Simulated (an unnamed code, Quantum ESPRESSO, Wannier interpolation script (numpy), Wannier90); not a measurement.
# NiPt: intrinsic Hall effects, part 2 of 2

How large a transverse current does the Berry curvature of NiPt drive, and how does it follow the filling?

Quantum ESPRESSO and Wannier90; PBE, plane waves, spinors with spin–orbit coupling; Wannier interpolation.

So far. Step 2 (Self-consistent run): The run ends ferromagnetic, in the typed pattern.

### 9. Berry-phase sums

Now the model is summed over the zone. Several meshes show the convergence; the finer ones use the symmetry of the state to skip equivalent points.

A script takes Wannier90's subspace and gauge as they are, with no iterations of its own, and reads the exact spin matrices. Pairs of states closer than 0.02 eV are damped in the spin and orbital sums (the key broadening serves the optics alone). Meshes are rounded to multiples of the Wannier mesh, and the results are averaged over the point group, which imposes its zeros and equalities. Vectors are given as (σ_yz, σ_zx, σ_xy). The axis is that of the majority spin, which the programs print as a positive magnetization (up less down electrons); the magnetic moment of electrons points against their spin, so papers that count along it give the other sign.

File berry.in:

```
seed = w
model = wannier90
reduce_mesh = true
fermi_energy = 20.76402
temperature = 300
threads = 4
electrons = 20
moments = 0.000 -0.000 0.788  0.000 -0.000 0.212
meshes = 30 30 30  60 60 60  90 90 90
outer_window = 10.76 67.02
frozen_window = 10.76 23.76
broadening = 0.1
plane = -0.5 -0.5 -0.0  1 0 0  0 1 0
plane_points = 61
node_window = 0.2
node_mesh = 14
```

Launch:

```sh
> python berry.py berry.in
```

The job ended after 2.3 min (4 threads of Arm Neoverse V1, shared host; peak memory 0.74 GiB).

The model follows the run's bands within 1.5 eV of the Fermi energy to 5.6 meV r.m.s. and 76 meV at worst, inside the 50 and 400 meV that were set as limits.

On the meshes from coarse to fine the Hall conductivity along the spin axis at 300 K reads 156, 275 and 228 S/cm. The last step changes it by about 20 %, so the sum is not converged.

On the meshes from coarse to fine the spin Hall component z:xy at 300 K reads 1562, 1555 and 1550 (hbar/e) S/cm. The last step changes it by under 1 %, so at the Fermi energy the sum has settled for this model.

T = 300 K, mesh [90, 90, 90]. Table of anomalous Hall conductivity, xy by shift of the Fermi energy, zero at the neutral filling:

```
shift of the Fermi energy (eV)  anomalous Hall conductivity, xy (S/cm)
                         -1.50                                    -571
                         -1.40                                    -901
                         -1.30                                    -249
                         -1.20                                    -425
                         -1.10                                    -709
                         -1.00                                    -671
                         -0.90                                   -1421
                         -0.80                                   -2368
                         -0.65                                   -1576
                         -0.55                                   -1175
                         -0.45                                   -1022
                         -0.35                                    -738
                         -0.25                                    -501
                         -0.15                                     2.3
                         -0.05                                    53.7
                          0.00                                     228
                          0.05                                     478
                          0.15                                     437
                          0.25                                     382
                          0.35                                     776
                          0.45                                     825
                          0.55                                     757
                          0.65                                     747
                          0.80                                     358
                          0.90                                     257
                          1.00                                     204
                          1.10                                     171
                          1.20                                     145
                          1.30                                     137
                          1.40                                     106
                          1.50                                    90.5
```

T = 300 K, mesh [90, 90, 90]. The spin Hall conductivity, z:xy by shift of the Fermi energy, zero at the neutral filling:

```
shift of the Fermi energy (eV)  spin Hall conductivity, z:xy ((hbar/e) S/cm)
                         -1.50                                          -672
                         -1.40                                          -853
                         -1.35                                          -657
                         -1.25                                          -213
                         -1.20                                          -124
                         -1.10                                         -38.4
                         -1.00                                           178
                         -0.95                                           266
                         -0.85                                           614
                         -0.75                                           850
                         -0.70                                          1013
                         -0.60                                          1172
                         -0.55                                          1246
                         -0.45                                          1275
                         -0.35                                          1196
                         -0.30                                          1232
                         -0.20                                          1450
                         -0.10                                          1566
                         -0.05                                          1536
                          0.00                                          1550
                          0.05                                          1647
                          0.10                                          1780
                          0.20                                          1860
                          0.30                                          1778
                          0.35                                          1702
                          0.45                                          1518
                          0.55                                          1341
                          0.60                                          1248
                          0.70                                          1020
                          0.75                                           900
                          0.85                                           722
                          0.95                                           616
                          1.00                                           574
                          1.10                                           508
                          1.20                                           457
                          1.25                                           436
                          1.35                                           412
                          1.40                                           403
                          1.50                                           385
```

Sign(Ω) log10(1 + |Ω|/Å²), Ω along z of the filled states over k along [1.0, 0.0, 0.0] and k along [0.0, 1.0, 0.0].

Values, 12 rows by 16 columns, each cell a mean:
```
 0.25 -0.54 -0.26 -0.22 -0.26 -0.46 -0.26  0.41  0.72  0.18  0.07  0.04  0.01  0.12  0.07  0.57
-0.43 -0.34 -0.54 -0.53 -0.30 -0.08  0.07  0.39 -0.15  0.11  0.54  0.28  0.21  0.33  0.84 -0.04
-0.16 -0.58 -0.35 -0.05  0.04  0.07  0.06  0.07  0.00  0.01  0.10  0.10  0.10  0.07  0.34 -0.04
-0.14 -0.55 -0.02  0.05  0.07  0.07 -0.01  0.03  0.03  0.09  0.13  0.13  0.10  0.30  0.19  0.03
-0.41 -0.41  0.08  0.09  0.02  0.01  0.04  0.09  0.22  0.30  0.21  0.10  0.05  0.32  0.24  0.08
 0.25  0.84 -0.04  0.00  0.03  0.04  0.16  0.69  1.05  0.43  0.12  0.03  0.00 -0.38  0.47  0.61
 0.61  0.47 -0.38  0.00  0.03  0.12  0.43  1.05  0.69  0.16  0.04  0.03  0.00 -0.04  0.84  0.25
 0.08  0.24  0.32  0.05  0.10  0.21  0.30  0.22  0.09  0.04  0.01  0.02  0.09  0.08 -0.41 -0.41
 0.03  0.19  0.30  0.10  0.13  0.13  0.09  0.03  0.03 -0.01  0.07  0.07  0.05 -0.02 -0.55 -0.14
-0.04  0.34  0.07  0.10  0.10  0.10  0.01  0.00  0.07  0.06  0.07  0.04 -0.05 -0.35 -0.58 -0.16
-0.04  0.84  0.33  0.21  0.28  0.54  0.11 -0.15  0.39  0.07 -0.08 -0.30 -0.53 -0.54 -0.34 -0.43
 0.57  0.07  0.12  0.01  0.04  0.07  0.18  0.72  0.41 -0.26 -0.46 -0.26 -0.22 -0.26 -0.54  0.25
```
Columns: k along [1.0, 0.0, 0.0] from -0.5 to 0.5; rows upwards: k along [0.0, 1.0, 0.0] from -0.5 to 0.5.

Touching points found near the Fermi energy:

```
     k1       k2       k3  lower band of the model  E - EF (eV)  Chern number (0: line or unresolved)
 0.0141   0.0125   0.0125                       20       -0.171                                     0
-0.3721   0.1961   0.1961                       18       -0.059                                     0
 0.1961  -0.3721   0.1961                       18       -0.059                                     0
 0.1961   0.1961  -0.3721                       18       -0.059                                     0
-0.1961   0.3721  -0.1961                       18       -0.059                                     0
 0.3721  -0.1961  -0.1961                       18       -0.059                                     0
-0.1961  -0.1961   0.3721                       18       -0.059                                     0
  0.026    0.026    0.026                       21       -0.164                                     1
  0.029    0.029  -0.3256                       21       -0.027                                     1
-0.3256    0.029    0.029                       21       -0.027                                     1
  0.029  -0.3256    0.029                       21       -0.027                                     1
 0.3155  -0.0509   0.0976                       21        0.087                                     0
-0.0509   0.3155   0.0976                       21        0.087                                     0
 0.0976   0.3155  -0.0509                       21        0.087                                     0
 0.3155   0.0976  -0.0509                       21        0.087                                     0
-0.0509   0.0976   0.3155                       21        0.087                                     0
 0.0976  -0.0509   0.3155                       21        0.087                                     0
 0.3892   0.3892  -0.1658                       17       -0.048                                     0
-0.1658   0.3892   0.3892                       17       -0.048                                     0
 0.3892  -0.1658   0.3892                       17       -0.048                                     0
-0.3155   0.0509  -0.0976                       21        0.087                                     0
 0.0509  -0.3155  -0.0976                       21        0.087                                     0
 0.0509  -0.0976  -0.3155                       21        0.087                                     0
-0.0976   0.0509  -0.3155                       21        0.087                                     0
-0.3155  -0.0976   0.0509                       21        0.087                                     0
-0.0976  -0.3155   0.0509                       21        0.087                                     0
 0.0065   0.0065  -0.4016                       19       -0.018                                     0
 0.0065  -0.4016   0.0065                       19       -0.018                                     0
-0.4016   0.0065   0.0065                       19       -0.018                                     0
 0.1098  -0.4095  -0.3996                       17        0.032                                     1
-0.4095   0.1098  -0.3996                       17        0.032                                     1
-0.4095  -0.3996   0.1098                       17        0.032                                     1
-0.0065  -0.0065   0.4016                       19       -0.018                                     0
 0.4016  -0.0065  -0.0065                       19       -0.018                                     0
-0.0065   0.4016  -0.0065                       19       -0.018                                     0
-0.3721  -0.4474  -0.0345                       20        0.106                                     1
-0.0345  -0.3721  -0.4474                       20        0.106                                     1
-0.4474  -0.0345  -0.3721                       20        0.106                                     1
 0.4474   0.3721   0.0345                       20        0.106                                    -1
 0.0345   0.3721   0.4474                       20        0.106                                    -1
```

Lorentzian half width 0.1 eV; sound only where both levels lie in the frozen window. The interband conductivity by photon energy:

```
photon energy (eV)  Re xx = Re yy (S/cm)  Re zz (S/cm)  Re xy (S/cm)  Im xy (S/cm)
             0.000                  5873          6426           204             0
             0.500                  7661          8780          -739           -30
             1.000                  7228          7026          -353          -291
             1.500                  6657          6521           -63          -408
             2.000                  5432          6291            55          -353
             2.500                  4049          4505           123          -121
             3.000                  3841          3865            59           -67
             3.500                  3798          3483            78           -19
             4.000                  3642          3210           -26           -33
             4.500                  3243          3136            50           -66
             5.000                  3059          3209             8           -57
             5.500                  2921          3341            30           -43
             6.000                  3067          3323            35           -54
```

### 10. Spin Hall conductivity by postw90

postw90 gives one component by its own formula, as a check of size and sign.

File w.win:

```
(the same file with)
berry = true
berry_task = shc
shc_method = qiao
berry_kmesh = 18 18 18
shc_alpha = 2
shc_beta = 3
shc_gamma = 1
kubo_adpt_smr = false
kubo_smr_fixed_en_width = 0.1
fermi_energy_min = 19.7640
fermi_energy_max = 21.7640
fermi_energy_step = 0.1
```

Launch:

```sh
> OMP_NUM_THREADS=1 mpirun -n 4 postw90.x w > shc.out
```

The component asked for, x:yz, has its spin off the axis of the moments.

T = 0 K, mesh [18, 18, 18]. Spin Hall conductivity, x:yz against shift of the Fermi energy, zero at the Fermi energy typed for the model:

```
shift of the Fermi energy (eV)  spin Hall conductivity, x:yz ((hbar/e) S/cm)
                        -1.000                                           555
                        -0.900                                           827
                        -0.800                                           891
                        -0.700                                          1311
                        -0.600                                          1282
                        -0.500                                          1382
                        -0.400                                          1883
                        -0.300                                          1877
                        -0.200                                          1978
                        -0.100                                          2026
                         0.000                                          1797
                         0.100                                          2255
                         0.200                                          1984
                         0.300                                          1599
                         0.400                                          1419
                         0.500                                          1064
                         0.600                                           922
                         0.700                                           650
                         0.800                                           359
                         0.900                                           386
                         1.000                                           358
```

The scan is centred on the Fermi energy typed for the model. At zero temperature and on this coarse mesh it is a rough check: at zero shift it gives 1797, and the dense sum at 300 K gave 2247 for this component. The two also damp close pairs of states differently (0.1 and 0.02 eV), which matters where spin–orbit splittings are that small.

### 11. Summary of results

- state: ferromagnetic
- anomalous Hall conductivity at 300 K (yz, zx, xy): 0, 0, 228 S/cm
- anomalous Nernst conductivity at 300 K: 0, 0, -3.7 A/(m K), in doubt
- spin Hall conductivity z:xy (spin:current,field) at 300 K: 1550 (hbar/e) S/cm
- Wannier functions: 36, miss along the path 5.6 meV r.m.s. near the Fermi energy

What this shows: At 300 K the intrinsic Hall conductivity along the spin axis is 228 S/cm (in doubt, see below). The spin Hall conductivity z:xy is 1550 (hbar/e) S/cm, of the size found in the strongest spin Hall conductors. Within ±1.0 eV this spin Hall component is largest in size, about 1860, with the Fermi energy shifted by 0.20 eV; away from zero shift the mesh wasn't checked. In doubt: the Hall value (not converged in the mesh) and the Nernst value (not converged in the mesh; not checked against a second model). A shift of the Fermi energy by ±0.1 eV moves the largest component between 53.7 and 512 S/cm, so doping, disorder or another functional can change it much. The curvature on the map reaches about 184 Å². The search found 12 touching points with a Chern number within 0.2 eV of the Fermi energy; their charges sum to +8, so the list is not whole. In the results only the spin Hall component with the spin along the moments is given; where spin–orbit splittings are small, it also hangs on the damping of close pairs (0.02 eV here). Only the intrinsic part is computed; wherever there are carriers, scattering adds side-jump and skew parts of either sign. The typed magnetic state was kept; it was not shown to be the lowest, and a real sample may order otherwise. The cell comes from a database of computed structures and need not be a phase that has been made.

[Logs and program files are shortened in this print: banners, set-up blocks, solver, clock and traceback lines can be left out without a mark of their own.]

[Logs are printed without paths, hosts, clocks, repeated set-up lines and the standing remarks that a program may print on its own settings, such as how far it seeks lower states.]

[Hosts, paths, dates, database ids (printed as entryN), source tags and the programs' standing remarks are cut or masked in the printed files.]

[Where a cell is said to come from a database of computed structures, the database is the Materials Project.]

[Lattice constants of own cells that a recipe calls measured were typed without a cited source.]

[This study's Quantum ESPRESSO runs used version 7.5.]
